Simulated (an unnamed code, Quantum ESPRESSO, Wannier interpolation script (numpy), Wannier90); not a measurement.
# Berry curvature and Hall response of MnSe, part 3 of 3

Aim: the intrinsic anomalous Hall and Nernst conductivities of MnSe, and how far they are converged.

Quantum ESPRESSO and Wannier90; PBE, plane waves, spinors with spin–orbit coupling; Wannier interpolation.

So far. Step 9 (Sums over the zone): On the meshes from coarse to fine the spin Hall component y:zx at 300 K reads 11, 10 and 10 (hbar/e) S/cm. The value is small.

The database entry behind the starting cell is an old determination (1938), so it need not match the best structure at ambient conditions.

## Step 10: Spin Hall conductivity by postw90

Level of this step: PBE plane-wave DFT on spinors with spin-orbit coupling, PseudoDojo norm-conserving fully relativistic potentials; Wannier interpolation, rigid bands, intrinsic parts; majority spin along the axis (Wannier90).

postw90 gives one component by its own formula, as a check of size and sign.

w.win

```
(the same file with)
berry = true
berry_task = shc
shc_method = qiao
berry_kmesh = 20 20 20
shc_alpha = 1
shc_beta = 2
shc_gamma = 3
kubo_adpt_smr = false
kubo_smr_fixed_en_width = 0.1
fermi_energy_min = 7.6248
fermi_energy_max = 9.6248
fermi_energy_step = 0.1
```

On the command line:

```console
$ OMP_NUM_THREADS=1 mpirun -n 2 postw90.x w > shc.out
```

Output:

```text
[excerpt: banners, tables of k-points and intermediate centres left out]
                                    SYSTEM
                                    ------
                              Lattice Vectors (Ang)
                    a_1     0.000000   2.910000   2.910000
                    a_2     2.910000   0.000000   2.910000
                    a_3     2.910000   2.910000   0.000000
                   Unit Cell Volume:      49.28434  (Ang^3)
                        Reciprocal-Space Vectors (Ang^-1)
                    b_1    -1.079585   1.079585   1.079585
                    b_2     1.079585  -1.079585   1.079585
                    b_3     1.079585   1.079585  -1.079585
 *----------------------------------------------------------------------------*
 |   Site       Fractional Coordinate          Cartesian Coordinate (Ang)     |
 +----------------------------------------------------------------------------+
 | mn   1   0.00000   0.00000   0.00000   |    0.00000   0.00000   0.00000    |
 | se   1   0.25000   0.25000   0.25000   |    1.45500   1.45500   1.45500    |
 *----------------------------------------------------------------------------*
 *-------------------------------- POSTW90 -----------------------------------*
 |  Number of Wannier Functions               :                20             |
 |  Number of electrons per state             :                 1             |
 |  Scissor shift applied to conduction bands :             0.000             |
 |  Number of valence bands                   :       not defined             |
 |  Fermi energy     :      21 steps from    7.625 to    9.625 eV             |
 |  Output verbosity (1=low, 5=high)          :                 1             |
 |  Timing Level (1=low, 5=high)              :                 1             |
[... cut ...]
 +----------------------------------------------------------------------------+
 | Completeness relation is fully satisfied [Eq. (B1), PRB 56, 12847 (1997)]  |
 +----------------------------------------------------------------------------+
 |                  b_k Vectors (Ang^-1) and Weights (Ang^2)                  |
 |                  ----------------------------------------                  |
 |            No.         b_k(x)      b_k(y)      b_k(z)        w_b           |
 |            ---        --------------------------------     --------        |
 +----------------------------------------------------------------------------+
 |                           b_k Directions (Ang^-1)                          |
 |                           -----------------------                          |
 |            No.           x           y           z                         |
 |            ---        --------------------------------                     |
 +----------------------------------------------------------------------------+
 Reading restart information from file w.chk :
 written on   at 20:31:03 ... done
 Reading overlaps from w.mmn in get_AA_R
 Reading spin matrices from w.spn in get_SS_R : Created
 Reading spin matrices from w.spn in get_SHC_R : Created
 Reading overlaps from w.mmn in get_SHC_R
 Properties calculated in module  b e r r y
   * Spin Hall Conductivity
     Qiao's SHC (Phys.Rev.B 98.214402)
     Fermi energy scan
 Calculation started
   k-points       wall      diff
 Interpolation grid: 20 20 20
 Using fixed smearing
       fixed smearing width    0.100 eV
 Output data files related to Spin Hall conductivity:
   * w-shc-fermiscan.dat
 All done: postw90 exiting
```

The component asked for, z:xy, has its spin off the axis of the moments.

T = 0 K, mesh [20, 20, 20]. Table of spin Hall conductivity, z:xy by shift of the Fermi energy, zero at the Fermi energy typed for the model:

```tsv
shift of the Fermi energy (eV)	spin Hall conductivity, z:xy ((hbar/e) S/cm)
-1.000	38.9
-0.900	32.4
-0.800	10.7
-0.700	6.8
-0.600	3.6
-0.500	8.1
-0.400	8.9
-0.300	6.1
-0.200	9.4
-0.100	6.4
0.000	10.1
0.100	11
0.200	-0.3
0.300	-4.1
0.400	-4
0.500	-3.3
0.600	-2
0.700	2
0.800	2.5
0.900	-2.5
1.000	-8
```

The scan is centred on the Fermi energy typed for the model. At zero temperature and on this coarse mesh it is a rough check: at zero shift it gives 10.1, and the dense sum at 300 K gave 5.7 for this component. The two also damp close pairs of states differently (0.1 and 0.02 eV), which matters where spin–orbit splittings are that small.

## Step 11: Outcome

| Quantity | Value |
| --- | --- |
| state | ferromagnetic |
| anomalous Hall conductivity at 300 K (yz, zx, xy) | 0, -29, 0 S/cm |
| anomalous Nernst conductivity at 300 K | 0, 0.31, 0 A/(m K), in doubt |
| spin Hall conductivity y:zx (spin:current,field) at 300 K | 10 (hbar/e) S/cm |
| Wannier functions | 20, miss along the path 24 meV r.m.s. near the Fermi energy |

At 300 K the intrinsic Hall conductivity along the spin axis is -29 S/cm (in doubt, see below). The spin Hall conductivity y:zx is 10 (hbar/e) S/cm (in doubt, see below). Within ±1.0 eV this spin Hall component is largest in size, about -229, with the Fermi energy shifted by 0.65 eV, and it changes sign in that range; away from zero shift the mesh wasn't checked. In doubt: the Hall value (a trial orbital is missing at some k-point), the Nernst value (a trial orbital is missing at some k-point) and the spin Hall value (a trial orbital is missing at some k-point). A shift of the Fermi energy by ±0.1 eV moves the largest component between -87.3 and -5.1 S/cm, so doping, disorder or another functional can change it much. The curvature on the map reaches about 153 Å². The search found 1 touching points with a Chern number within 0.2 eV of the Fermi energy; their charges sum to -1, so the list is not whole. In the results only the spin Hall component with the spin along the moments is given; where spin–orbit splittings are small, it also hangs on the damping of close pairs (0.02 eV here). Only the intrinsic part is computed; wherever there are carriers, scattering adds side-jump and skew parts of either sign. The typed magnetic state was kept; it was not shown to be the lowest, and a real sample may order otherwise.

[Logs and program files are shortened in this print: banners, set-up blocks, solver, clock and traceback lines can be left out without a mark of their own.]

[Logs are printed without paths, hosts, clocks, repeated set-up lines and the standing remarks that a program may print on its own settings, such as how far it seeks lower states.]

[Hosts, paths, dates, database ids (printed as entryN), source tags and the programs' standing remarks are cut or masked in the printed files.]

[Where a cell is said to come from a database of computed structures, the database is the Materials Project.]

[Lattice constants of own cells that a recipe calls measured were typed without a cited source.]

[This study's Quantum ESPRESSO runs used version 7.5.]
